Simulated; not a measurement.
# Calculated records

### Lattice dynamics of HfC (Fm-3m)

It takes space group Fm-3m (No. 225, cubic). Conventional cell: a = 4.607 Å, b = 4.607 Å, c = 4.607 Å, α = 90.00°, β = 90.00°, γ = 90.00°. Hf has 6 C at 2.30 Å nearest. Nearest to C lie 6 Hf at 2.30 Å. Farther neighbours are not listed.

```
Hf C
1.0
     0.00000    2.30358    2.30358
     2.30358    0.00000    2.30358
     2.30358    2.30358    0.00000
Hf C
1 1
Direct
  0.50000 0.50000 0.50000
  0.00000 0.00000 0.00000
```

| Property | Result |
| --- | --- |
| method | DFT PBEsol, scalar-relativistic, plane waves, PAW; PAW set soft_1 |
| program | unnamed code |
| settings of one run | cutoff 420 eV, 16×16×16 k-mesh, 4×4×4 q-mesh, Methfessel-Paxton occupations, smearing width 0.2 eV, PAW set soft 1 |
| cost | 4 runs, 6.8 min in all on 4 threads of Arm Neoverse V2, shared host (the runs of this entry) |
| notes | The database entry behind the starting cell differs from later determinations by our own check (about 0.2 % long). With no gap, or one that is small against the smearing, the frequencies hang on the k mesh and the smearing, most of all near Kohn anomalies. Spin-orbit coupling is left out, which can matter for the heavy elements here. The PAW files were made for PBE and serve the other functionals too. These are harmonic frequencies at zero temperature: anharmonic shifts, linewidths and thermal expansion are left out. |
| space group after relaxation (within 0.01 Å) | Fm-3m |
| volume per atom | 12.2 Å³ |
| electronic character | no gap on this mesh |
| highest optical mode at the zone centre (no LO-TO term) | 453 cm⁻¹ |
| lowest optical zone-centre mode | 453 cm⁻¹ |
| lowest mode on the q mesh (acoustic modes at Γ apart) | 104 cm⁻¹ |
| highest frequency on the path or at a solved wavevector | 697 cm⁻¹ |
| zero-point energy per atom | 68.0 meV |
| heat capacity at 300 K | 18.8 J/(mol atoms K) |
| vibrational entropy at 300 K | 19.7 J/(mol atoms K) |
| Debye temperature (second moment) | 784 K |
| imaginary modes on the 4×4×4 q mesh | none |

The structure is a minimum as far as tested: no mode is imaginary at the 8 irreducible wavevectors of the 4×4×4 mesh, and the softest away from the acoustic zeros lies at 104 cm⁻¹. The optical modes at Γ form one degenerate level at 453 cm⁻¹.

[Logs are printed without paths, hosts, clocks, repeated set-up lines and the standing remarks that a program may print on its own settings, such as how far it seeks lower states.]

[Hosts, paths, dates, database ids (printed as entryN), source tags and the programs' standing remarks are cut or masked in the printed files.]
